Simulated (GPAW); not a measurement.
# Zn K-edge XANES of Al2ZnSe4 (I-4)

What does one-electron theory with a core hole give for the Zn K edge of Al2ZnSe4 (I-4)?

Method: X-ray absorption from dipole matrix elements to empty bands, plane-wave PAW LDA, in GPAW 26.7.0.

## (1) Starting point

It takes space group I-4 (No. 82, tetragonal). The conventional cell has a = 5.503 Å, b = 5.503 Å, c = 10.900 Å, α = 90.00°, β = 90.00°, γ = 90.00°. Se has 2 Al at 2.38 Å and 1 Zn at 2.44 Å nearest. Nearest to Zn lie 4 Se at 2.44 Å. Al has 4 Se at 2.38 Å nearest. Al has 4 Se at 2.38 Å nearest. Farther neighbours and most contacts between anions are not listed.

## (2) Ground state of the crystal

A plain self-consistent run shows whether there is a gap, which decides the set-up of the core-hole run.

File scf.py:

```python
import numpy as np
from ase import Atoms
from ase.parallel import parprint, paropen
from gpaw import GPAW, PW, FermiDirac, Mixer, MixerDif, setup_paths
from gpaw.test import gen
setup_paths.insert(0, '.')
gen('Zn', name='nch1s', xcname='LDA', corehole=(1, 0, 0), write_xml=True)
from gpaw.mpi import world
world.barrier()

atoms = Atoms('Se4ZnAl2',
    cell=[[-2.7515, 2.7515, 5.45],
     [2.7515, -2.7515, 5.45],
     [2.7515, 2.7515, -5.45]],
    scaled_positions=[[0.13, 0.62, 0.01],
     [0.88, 0.87, 0.49],
     [0.61, 0.12, 0.99],
     [0.38, 0.39, 0.51],
     [0, 0, 0],
     [0.5, 0.5, 0],
     [0.75, 0.25, 0.5]],
    pbc=True)
atoms.calc = calc = GPAW(legacy_gpaw=True, mode=PW(430, force_complex_dtype=True), xc='LDA', setups={4: 'nch1s'},
    kpts={'size': (6, 6, 6), 'gamma': True}, occupations=FermiDirac(0.05),
    charge=0, mixer=Mixer(0.1, 5, 50), maxiter=150,
    convergence={'density': 0.0001, 'eigenstates': 1e-6}, txt='scf.txt')
energy = atoms.get_potential_energy() + calc.get_reference_energy()
ef = calc.get_fermi_level()
out = dict(energy=energy, fermi=ef, forces=atoms.get_forces().tolist())
parprint(f'all-electron energy {energy:.4f} eV, Fermi level {ef:.4f} eV')
ev = np.array([[calc.get_eigenvalues(k, s) for k in range(len(calc.get_ibz_k_points()))] for s in range(calc.get_number_of_spins())])
out['homo'], out['lumo'], out['counts'] = ev[ev < ef].max(), ev[ev > ef].min(), sorted(set((ev < ef).sum((0, 2)).tolist()))
out['filled'] = (ev[:, 0] < ef).sum(1).tolist()
import json
with paropen('out.json', 'w') as f:
    json.dump(out, f)
```

Launch:

```
OMP_NUM_THREADS=1 mpirun -n 4 gpaw python scf.py
```

Numbers of over 12 decimals in the logs are rounded to 6 here.

The log of the run:

```text
Input parameters:
  convergence: {density: 0.0001,
                eigenstates: 1e-06}
  kpts: {gamma: True,
         size: (6, 6, 6)}
  maxiter: 150
  mixer: {backend: pulay,
          beta: 0.1,
          method: separate,
          nmaxold: 5,
          weight: 50}
  mode: {ecut: 430.0,
         force_complex_dtype: True,
         name: pw}
  occupations: {fixmagmom: False,
                name: fermi-dirac,
                width: 0.05}
  setups: {4: nch1s}

Initialize ...

[... PAW data sets ...]

Reference energy: -326013.438880  # eV

Spin-paired calculation

[... convergence settings ...]
Symmetries present (total): 4
  [... symmetry matrices ...]

216 k-points: 6 x 6 x 6 Monkhorst-Pack grid + [1/12,1/12,1/12]
36 k-points in the irreducible part of the Brillouin zone
       k-points in crystal coordinates                weights
   0:     0.00000000    0.00000000    0.00000000          1/216
   1:     0.16666667   -0.16666667    0.00000000          4/216
   2:     0.16666667   -0.16666667    0.16666667          4/216
   3:     0.16666667    0.00000000    0.00000000          8/216
   4:     0.16666667    0.16666667   -0.16666667          2/216
   5:     0.33333333   -0.33333333   -0.16666667          4/216
   6:     0.33333333   -0.33333333    0.00000000          4/216
   7:     0.33333333   -0.33333333    0.16666667          4/216
   8:     0.33333333   -0.33333333    0.33333333          4/216
   9:     0.33333333   -0.16666667   -0.16666667          8/216
          ...
  35:     0.50000000    0.50000000    0.50000000          1/216

Wave functions: Plane wave expansion
  Cutoff energy: 430.000 eV
  Number of coefficients (min, max): 3327, 3363
  Pulay-stress correction: 0.000000 eV/Ang^3 (de/decut=0.000000)
  Using FFTW library
  Wavefunction extrapolation:
    Improved wavefunction reuse through dual PAW basis

Occupation numbers: Fermi-Dirac:
  width: 0.0500  # eV

Eigensolver
   Davidson(niter=2)

Densities:
  Coarse grid: 35*35*35 grid
  Fine grid: 70*70*70 grid
  Total Charge: 0.000000

Density mixing:
  Method: separate
  Backend: pulay
  Linear mixing parameter: 0.1
  old densities: 5
  Width of damping distribution: 1.1
  Damping of long wavelength oscillations: 50

[... Hamiltonian set-up ...]
Number of atoms: 7
Number of atomic orbitals: 33
Number of bands in calculation: 30
Number of valence electrons: 42
Bands to converge: occupied

... initialized

Initializing position-dependent things.

Density initialized from atomic densities
Creating initial wave functions:
  30 bands from LCAO basis set

            Se

        Al

          Al
          Se
            Se

              Se
        Zn

Atomic positions and initial magnetic moments

Positions:
   0 Se     1.375750   -1.320720    4.033000    ( 0.0000,  0.0000,  0.0000)
   1 Se     1.320720    1.375750    6.867000    ( 0.0000,  0.0000,  0.0000)
   2 Se     1.375750    4.072220   -1.417000    ( 0.0000,  0.0000,  0.0000)
   3 Se     1.430780    1.375750    1.417000    ( 0.0000,  0.0000,  0.0000)
   4 Zn     0.000000    0.000000    0.000000    ( 0.0000,  0.0000,  0.0000)
   5 Al     0.000000    0.000000    5.450000    ( 0.0000,  0.0000,  0.0000)
   6 Al     0.000000    2.751500    2.725000    ( 0.0000,  0.0000,  0.0000)

Unit cell:
           periodic     x           y           z      points  spacing
  1. axis:    yes   -2.751500    2.751500    5.450000    35     0.1404
  2. axis:    yes    2.751500   -2.751500    5.450000    35     0.1404
  3. axis:    yes    2.751500    2.751500   -5.450000    35     0.1112

  Lengths:   6.696567   6.696567   6.696567
  Angles:  131.479470 131.479470  71.052401

Effective grid spacing dv^(1/3) = 0.1567

iter:   1   -33.102724
iter:   2   -32.987728   -1.21  -1.03
iter:   3   -32.554167   -1.39  -1.10
iter:   4   -32.566065   -1.83  -1.36
iter:   5   -32.531149   -1.92  -1.61
iter:   6   -32.501144   -2.81  -2.21
iter:   7   -32.499905   -3.30  -2.38
iter:   8   -32.499498c  -4.20  -2.88
iter:   9   -32.499256c  -4.75  -2.92
iter:  10   -32.499241c  -5.54  -3.27
iter:  11   -32.499238c  -6.15c -3.44
iter:  12   -32.499238c  -5.95  -3.53
iter:  13   -32.499234c  -7.01c -3.88
iter:  14   -32.499230c  -6.08c -4.00
iter:  15   -32.499230c  -7.66c -4.67c

Converged after 15 iterations.

Dipole moment: (-2.187306, 2.187306, -0.000000) |e|*Ang

Energy contributions relative to reference atoms: (reference = -326013.438880)

Kinetic:        +56.881505
Potential:      -51.166267
External:        +0.000000
XC:             -38.018265
Entropy (-ST):   -0.000000
Local:           -0.196204
SIC:             +0.000000
--------------------------
Free energy:    -32.499230
Extrapolated:   -32.499230

Showing only first 2 kpts
 Kpt  Band  Eigenvalues  Occupancy
  0    19      3.47739    2.00000
  0    20      3.47739    2.00000
  0    21      5.66987    0.00000
  0    22      6.16616    0.00000

  1    19      3.12092    2.00000
  1    20      3.46818    2.00000
  1    21      6.43218    0.00000
  1    22      6.95425    0.00000

Fermi level: 4.53722

Gap: 2.192 eV
Transition (v -> c):
  (s=0, k=0, n=20, [0.00, 0.00, 0.00]) -> (s=0, k=0, n=21, [0.00, 0.00, 0.00])
No difference between direct/indirect transitions

Forces in eV/Ang:
  0 Se    0.30721    0.04956   -0.10189
  1 Se   -0.04956    0.30721    0.10189
  2 Se   -0.30721   -0.04956   -0.10189
  3 Se    0.04956   -0.30721    0.10189
  4 Zn    0.00000    0.00000    0.00000
  5 Al    0.00000    0.00000    0.00000
  6 Al    0.00000    0.00000    0.00000
Scalar-relativistic atomic LDA calculation for Zn (Zinc, Z=30)
Core hole in 1s state (1s occupation: 2.0)
600 radial gridpoints.
|------------------------------------------------|
|------------------------------------------------|
[... the atom generator's iteration count ...]

Energy contributions:
-------------------------
Kinetic:    +1820.136505
XC:           -68.759408
Potential:  -3544.299429
-------------------------
Total:      -1792.922333

state      eigenvalue         ekin         rmax
-----------------------------------------------
1s^2.0 :  -349.206168   449.580746        0.033
2s^2.0 :   -42.473795    85.129008        0.190
2p^6.0 :   -36.877768    83.147768        0.152
3s^2.0 :    -4.724967    18.930386        0.589
3p^6.0 :    -3.060180    16.736648        0.592
3d^10.0:    -0.383140    11.061255        0.564
4s^2.0 :    -0.228494     1.468588        2.078
4p^0.0 :    -0.045217     0.573191        3.031
-----------------------------------------------
(units: Bohr and Hartree)

Generating PAW setup
Kinetic energy of the core from tauc = 1724.019189
Cutoffs:
rc(s)=2.430
rc(p)=2.400
rc(d)=2.230
rc(vbar)=2.260
rc(comp)=2.200
rc(nct)=2.430

Kinetic energy of the core states: 1706.586777
Charge: 0.0
Core electrons: 18.0
Valence electrons: 12.0
Pseudo-core charge: 0.107007
Shape function alpha=2.066
Pseudo-electron charge 3.914685
state    eigenvalue         norm
--------------------------------
4s(2) :    -0.228494     1.130383
*s    :     0.771506
4p(0) :    -0.045217     1.008310
*p    :     0.954783
3d(10):    -0.383140     0.154691
*d    :     0.616860
--------------------------------

Diagonalizing with gridspacing h=0.050

state   all-electron     PAW
-------------------------------
4s:      -0.228494    -0.228671
4p:      -0.045217    -0.045275
3d:      -0.383140    -0.383726
*f:                    0.072913
-------------------------------
all-electron energy -326045.9381 eV, Fermi level 4.5372 eV
```

Run time: 62 s. Hardware: 4 MPI ranks of Arm Neoverse N1, shared host; peak memory 0.24 GiB; 4.1 min of CPU time.

The mesh shows a gap of 2.19 eV, so the hole is first treated in a charged cell, without the excited electron.

## (3) Spectrum without a core hole, Zn atom 5

Without a hole the spectrum is the empty density of states of the right symmetry on the absorber, weighted by matrix elements. It needs only the small cell and serves as the baseline. The data set with a hole of occupation 0 only carries the core orbital.

The absorber has 4 Se at 2.44 Å (tetrahedral, site symmetry -4).

File xas.py:

```python
import numpy as np
from ase import Atoms
from ase.parallel import parprint, paropen
from gpaw import GPAW, PW, FermiDirac, Mixer, MixerDif, setup_paths
from gpaw.test import gen
setup_paths.insert(0, '.')
gen('Zn', name='nch1s', xcname='LDA', corehole=(1, 0, 0), write_xml=True)
from gpaw.mpi import world
world.barrier()

atoms = Atoms('Se4ZnAl2',
    cell=[[-2.7515, 2.7515, 5.45],
     [2.7515, -2.7515, 5.45],
     [2.7515, 2.7515, -5.45]],
    scaled_positions=[[0.13, 0.62, 0.01],
     [0.88, 0.87, 0.49],
     [0.61, 0.12, 0.99],
     [0.38, 0.39, 0.51],
     [0, 0, 0],
     [0.5, 0.5, 0],
     [0.75, 0.25, 0.5]],
    pbc=True)
atoms.calc = calc = GPAW(legacy_gpaw=True, mode=PW(430, force_complex_dtype=True), xc='LDA', setups={4: 'nch1s'},
    kpts={'size': (6, 6, 6), 'gamma': True}, occupations=FermiDirac(0.02),
    charge=0, mixer=Mixer(0.1, 5, 50), maxiter=150,
    convergence={'density': 0.0001, 'eigenstates': 1e-6}, txt='scf.txt')
energy = atoms.get_potential_energy() + calc.get_reference_energy()
ef = calc.get_fermi_level()
out = dict(energy=energy, fermi=ef, forces=atoms.get_forces().tolist())
parprint(f'all-electron energy {energy:.4f} eV, Fermi level {ef:.4f} eV')
ev = np.array([[calc.get_eigenvalues(k, s) for k in range(len(calc.get_ibz_k_points()))] for s in range(calc.get_number_of_spins())])
out['homo'], out['lumo'], out['counts'] = ev[ev < ef].max(), ev[ev > ef].min(), sorted(set((ev < ef).sum((0, 2)).tolist()))
out['filled'] = (ev[:, 0] < ef).sum(1).tolist()

from ase.units import Ha
from gpaw.xas import dipole_matrix_elements
nb = int(calc.get_number_of_electrons() / 2) + 101
top, nb = nb, nb + 8 + nb // 12
nscf = calc.fixed_density(kpts={'size': (5, 5, 5), 'gamma': True}, nbands=nb,
    convergence={'bands': top, 'eigenstates': 5e-3}, maxiter=60, txt='nscf.txt')
cell = atoms.cell.array
ops = [cell.T @ U.T @ np.linalg.inv(cell.T) for U in nscf.wfs.kd.symmetry.op_scc]
filled = [21]  # bands filled in the ground state, by spin
E = np.arange(-25, 34, 0.1)
fwhm = np.interp(E, [4, 25], [1.67, 3.5])
Y, X, zero, highest = 0, 0, 1e9, 1e9
for spin in range(nscf.get_number_of_spins()):
    wfs = nscf.wfs
    mine = wfs.bd.get_slice()  # this rank's bands
    A = dipole_matrix_elements(wfs.setups[4])
    eps = np.zeros((wfs.kd.nibzkpts, nb))
    d = np.zeros((3, A.shape[1], wfs.kd.nibzkpts, nb), complex)
    for kpt in wfs.kpt_u:
        if kpt.s == spin and 4 in kpt.P_ani:
            eps[kpt.k, mine] = kpt.eps_n * Ha
            d[:, :, kpt.k, mine] = (kpt.weight * wfs.nspins / 2) ** 0.5 * np.inner(A, kpt.P_ani[4])
    world.sum(eps)
    world.sum(d)
    T = np.einsum('amkn,bmkn->abkn', d, d.conj()).real
    T = sum(np.einsum('ai,ijkn,bj->abkn', R, T, R) for R in ops) / len(ops)
    empty = np.ones_like(eps, bool) & (np.arange(nb) >= filled[spin])
    zero, highest = min(zero, eps[empty].min()), min(highest, eps[:, top - 1].min())
    lines = [(eps, T, empty)] if spin == 0 else lines + [(eps, T, empty)]
for eps, T, empty in lines:
    f = np.einsum('aakn->akn', T).reshape(3, -1)
    x = eps.ravel() - zero
    w = np.interp(x, E, fwhm) / 2.35482
    g = np.exp(-0.5 * ((E[:, None] - x) / w) ** 2) / (w * (2 * np.pi) ** 0.5)
    Y = Y + (f * empty.ravel()) @ g.T
    X = X + (f * ~empty.ravel()) @ g.T
out.update(E=E.round(2).tolist(), xas=Y.tolist(), xes=X.tolist(), zero=zero, valid=highest - zero, nk=len(eps), nb=nb)
for i in range(0, len(E), 10):
    parprint(f'{E[i]:7.2f}', *(f'{v:10.3e}' for v in Y[:, i]))
import json
with paropen('out.json', 'w') as f:
    json.dump(out, f)
```

Launch:

```
OMP_NUM_THREADS=1 mpirun -n 4 gpaw python xas.py
```

The log of the run:

```text
Input parameters:
  convergence: {density: 0.0001,
                eigenstates: 1e-06}
  kpts: {gamma: True,
         size: (6, 6, 6)}
  maxiter: 150
  mixer: {backend: pulay,
          beta: 0.1,
          method: separate,
          nmaxold: 5,
          weight: 50}
  mode: {ecut: 430.0,
         force_complex_dtype: True,
         name: pw}
  occupations: {fixmagmom: False,
                name: fermi-dirac,
[...]
*d    :     0.616860
--------------------------------

Diagonalizing with gridspacing h=0.050

state   all-electron     PAW
-------------------------------
4s:      -0.228494    -0.228671
4p:      -0.045217    -0.045275
3d:      -0.383140    -0.383726
*f:                    0.072913
-------------------------------
all-electron energy -326045.9381 eV, Fermi level 4.2875 eV
[...]
32.00  1.357e-07  1.357e-07  1.488e-07
  33.00  1.341e-07  1.341e-07  1.443e-07
[key lines of the parts left out:]
Converged after 15 iterations.
Dipole moment: (-2.187306, 2.187306, -0.000000) |e|*Ang
Free energy:    -32.499230
Fermi level: 4.28752
```

Elapsed: 2.6 min, on 4 MPI ranks; peak memory 0.35 GiB.

The Zn K spectrum, Zn atom 5, no core hole (energy from the lowest empty level; intensity scaled to a mean of 1 over the first 20 eV; polarised curves are means over the symmetry-equivalent atoms):

```tsv
E (eV)	isotropic	ε ⊥ c	ε ∥ c
-2.00	0.00	0.00	0.00
-1.25	0.00	0.00	0.00
-0.50	0.02	0.01	0.03
0.25	0.10	0.08	0.15
1.00	0.30	0.25	0.40
1.75	0.46	0.40	0.57
2.50	0.55	0.50	0.63
3.25	0.84	0.85	0.83
4.00	1.35	1.46	1.14
4.75	1.68	1.83	1.37
5.50	1.57	1.64	1.43
6.25	1.25	1.24	1.28
7.00	1.02	0.96	1.14
7.75	0.96	0.84	1.18
8.50	1.01	0.89	1.24
9.25	1.07	1.01	1.18
10.00	1.08	1.08	1.08
10.75	1.08	1.10	1.03
11.50	1.10	1.14	1.02
12.25	1.15	1.19	1.06
13.00	1.16	1.19	1.08
13.75	1.11	1.13	1.07
14.50	1.03	1.04	1.01
15.25	0.96	0.96	0.96
16.00	0.94	0.94	0.93
16.75	0.95	0.96	0.93
17.50	0.98	1.00	0.95
18.25	1.01	1.02	0.99
19.00	1.02	1.02	1.03
19.75	1.01	1.00	1.03
20.50	0.99	0.98	1.01
21.25	0.96	0.95	0.98
22.00	0.93	0.91	0.95
22.75	0.90	0.88	0.92
23.50	0.88	0.87	0.89
24.25	0.86	0.86	0.87
25.00	0.86	0.87	0.85
25.75	0.86	0.88	0.84
26.50	0.87	0.88	0.84
27.25	0.88	0.89	0.85
28.00	0.88	0.89	0.87
28.75	0.88	0.87	0.89
29.50	0.87	0.86	0.90
30.25	0.87	0.84	0.91
31.00	0.85	0.83	0.90
```

Main maxima below 30 eV (height): 5.0 eV (1.69), 12.8 eV (1.16) and 19.2 eV (1.02). A K edge sees empty p states on the absorber.

The same matrix elements for filled bands give the Zn K emission of Zn atom 5 (ground-state approximation; energy from the lowest empty level, largest value 1):

```tsv
E (eV)	emission
-24.00	0.00
-23.25	0.00
-22.50	0.00
-21.75	0.00
-21.00	0.00
-20.25	0.00
-19.50	0.00
-18.75	0.00
-18.00	0.00
-17.25	0.00
-16.50	0.00
-15.75	0.02
-15.00	0.09
-14.25	0.13
-13.50	0.07
-12.75	0.02
-12.00	0.00
-11.25	0.00
-10.50	0.00
-9.75	0.00
-9.00	0.02
-8.25	0.05
-7.50	0.08
-6.75	0.13
-6.00	0.26
-5.25	0.52
-4.50	0.81
-3.75	1.00
-3.00	0.82
-2.25	0.40
-1.50	0.10
-0.75	0.01
0.00	0.00
0.75	0.00
1.50	0.00
2.25	0.00
3.00	0.00
```

Emission maxima: -14.2 eV (0.13) and -3.6 eV (1.00).

## (4) Reference energy of the supercell

The photon energy needs a difference of total energies, so the cell and mesh of the coming hole run are first run without a hole.

scf.py: that of step 2 with these lines changed.

```diff
@@ -10,16 +10,23 @@
 
-atoms = Atoms('Se4ZnAl2',
+atoms = Atoms('Se8Zn2Al4',
     cell=[[-2.7515, 2.7515, 5.45],
      [2.7515, -2.7515, 5.45],
-     [2.7515, 2.7515, -5.45]],
-    scaled_positions=[[0.13, 0.62, 0.01],
-     [0.88, 0.87, 0.49],
-     [0.61, 0.12, 0.99],
-     [0.38, 0.39, 0.51],
+     [5.503, 5.503, 0]],
+    scaled_positions=[[0.125, 0.615, 0.005],
+     [0.625, 0.115, 0.505],
+     [0.635, 0.625, 0.245],
+     [0.135, 0.125, 0.745],
+     [0.115, 0.625, 0.495],
+     [0.615, 0.125, 0.995],
+     [0.125, 0.135, 0.255],
+     [0.625, 0.635, 0.755],
      [0, 0, 0],
+     [0.5, 0.5, 0.5],
      [0.5, 0.5, 0],
-     [0.75, 0.25, 0.5]],
+     [0, 0, 0.5],
+     [0.5, 0, 0.25],
+     [0, 0.5, 0.75]],
     pbc=True)
-atoms.calc = calc = GPAW(legacy_gpaw=True, mode=PW(430, force_complex_dtype=True), xc='LDA', setups={4: 'nch1s'},
-    kpts={'size': (6, 6, 6), 'gamma': True}, occupations=FermiDirac(0.05),
+atoms.calc = calc = GPAW(legacy_gpaw=True, mode=PW(430, force_complex_dtype=True), xc='LDA', setups={8: 'nch1s'},
+    kpts={'size': (3, 3, 3), 'gamma': True}, occupations=FermiDirac(0.02),
     charge=0, mixer=Mixer(0.1, 5, 50), maxiter=150,
```

Launch:

```
OMP_NUM_THREADS=1 mpirun -n 4 gpaw python scf.py
```

The log of the run:

```text
Input parameters:
  convergence: {density: 0.0001,
                eigenstates: 1e-06}
  kpts: {gamma: True,
         size: (3, 3, 3)}
  maxiter: 150
  mixer: {backend: pulay,
          beta: 0.1,
          method: separate,
          nmaxold: 5,
          weight: 50}
  mode: {ecut: 430.0,
         force_complex_dtype: True,
         name: pw}
  occupations: {fixmagmom: False,
                name: fermi-dirac,
[...]
*s    :     0.771506
4p(0) :    -0.045217     1.008310
*p    :     0.954783
3d(10):    -0.383140     0.154691
*d    :     0.616860
--------------------------------

Diagonalizing with gridspacing h=0.050

state   all-electron     PAW
-------------------------------
4s:      -0.228494    -0.228671
4p:      -0.045217    -0.045275
3d:      -0.383140    -0.383726
*f:                    0.072913
-------------------------------
all-electron energy -652091.8565 eV, Fermi level 4.2874 eV
[key lines of the parts left out:]
Converged after 14 iterations.
Dipole moment: (0.000000, 0.000000, -29.789532) |e|*Ang
Free energy:    -64.978726
Fermi level: 4.28743
```

Elapsed: 50 s, on 4 MPI ranks; peak memory 0.26 GiB.

Reference energy: -652091.856 eV with the cores included.

(Continued in part 2 of 3.)

[Banner, clock and machine lines of the logs are left out without a mark of their own.]

[Logs are printed without paths, hosts, clocks, repeated set-up lines and the standing remarks that a program may print on its own settings, such as how far it seeks lower states.]

[Hosts, paths, dates, database ids (printed as entryN), source tags and the programs' standing remarks are cut or masked in the printed files.]

[Lists of maxima count a maximum above −3 eV only where it reaches 4 % of the highest in the window and stands out from its surroundings by 2 % of it (1.5 % where it reaches 55 %); shoulders and weaker maxima are passed over, and of the rest the first, up to two pre-edge ones and the few strongest are named.]
